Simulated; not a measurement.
## Magnetic state of EuSi3Rh from several starts: cost of one run

PBE with U = 6 eV on Eu f; plane-wave spin-polarised DFT, collinear, PAW, self-consistent single point; PAW set soft_1. The cell holds 10 atoms.

This order needs a doubled cell of 10 atoms.

input.yaml reads:

```yaml
crystal:
  lattice:
    - [-2.10541279, 2.10541279, 4.94247854]
    - [2.10541279, -2.10541279, 4.94247854]
    - [4.21082558, 4.21082558, -9.88495708]
  atoms:
    - { symbol: Eu, position: [0.00259522, 0.00259522, 0.0], spin: 7.0 }
    - { symbol: Eu, position: [0.00259522, 0.00259522, 0.5], spin: -7.0 }
    - { symbol: Si, position: [0.41406473, 0.41406473, 0.0] }
    - { symbol: Si, position: [0.41406473, 0.41406473, 0.5] }
    - { symbol: Si, position: [0.26334815, 0.76334815, 0.25] }
    - { symbol: Si, position: [0.26334815, 0.76334815, 0.75] }
    - { symbol: Si, position: [0.76334815, 0.26334815, 0.25] }
    - { symbol: Si, position: [0.76334815, 0.26334815, 0.75] }
    - { symbol: Rh, position: [0.65464475, 0.65464475, 0.0] }
    - { symbol: Rh, position: [0.65464475, 0.65464475, 0.5] }
magnetization:
  spin_polarized: true
kpoints:
  mp_grid: { grid: [10, 10, 5] }
hamiltonian:
  xc: pbe
  hubbard:
    sites: [{ species: Eu, l: f, u_eff: 6.0 }]
    projectors: ortho-atomic
  pseudopotentials: { kind: paw, paw: { folder: soft_1 } }
scf:
  occupations: { method: fermi_dirac, width: 0.05 }
  lower_state_search: "off"
checkpoint:
  write: ground.run
  compress: false
  write_wavefunctions: false
  write_every: 100000
```

Command:

```sh
> dft run input.yaml --threads 4 --pin off --max-ram 8192MiB --backend cpu --events-out ev --progress --plain --runs-dir out
```

The cutoff in use is 420 eV. For reference, a run of the same kind (10 atoms, 63 k-points, 64 bands, 3,373 plane waves and two spins; 16 SCF cycles) took 25 s and 1.4 GiB on the same hardware.

**Question.** How long does this run take on 4 threads of AMD EPYC 7B13 (Zen 3), shared host, and how much memory does it need?

A cutoff of 420 eV is a sphere of radius 10.5 Å⁻¹, so a cell of 175 Å³ holds about V·G³/6π² = 3,425 plane waves. Symmetry cuts the 10×10×5 mesh from 500 to 93 points. The run has 93 k-points, 64 bands, 3,407 plane waves and two spins. Taking the work of a cycle as k-points × spins × bands × plane waves, that is 1.5 times the reference, or 38 s at the reference's 16 cycles. The run needed as many. One copy of the wavefunctions takes 0.6 GiB at 16 bytes a coefficient, against 0.41 GiB in the reference; grids, projectors and work arrays come on top. Measured: about 31 s, with a peak of 1.8 GiB. The estimate holds within 25 %.

[Logs and program files are shortened in this print: banners, set-up blocks, solver, clock and traceback lines can be left out without a mark of their own.]

[Logs are printed without paths, hosts, clocks, repeated set-up lines and the standing remarks that a program may print on its own settings, such as how far it seeks lower states.]

[Hosts, paths, dates, database ids (printed as entryN), source tags and the programs' standing remarks are cut or masked in the printed files.]

[Where a cell is said to come from a database of computed structures, the database is the Materials Project.]
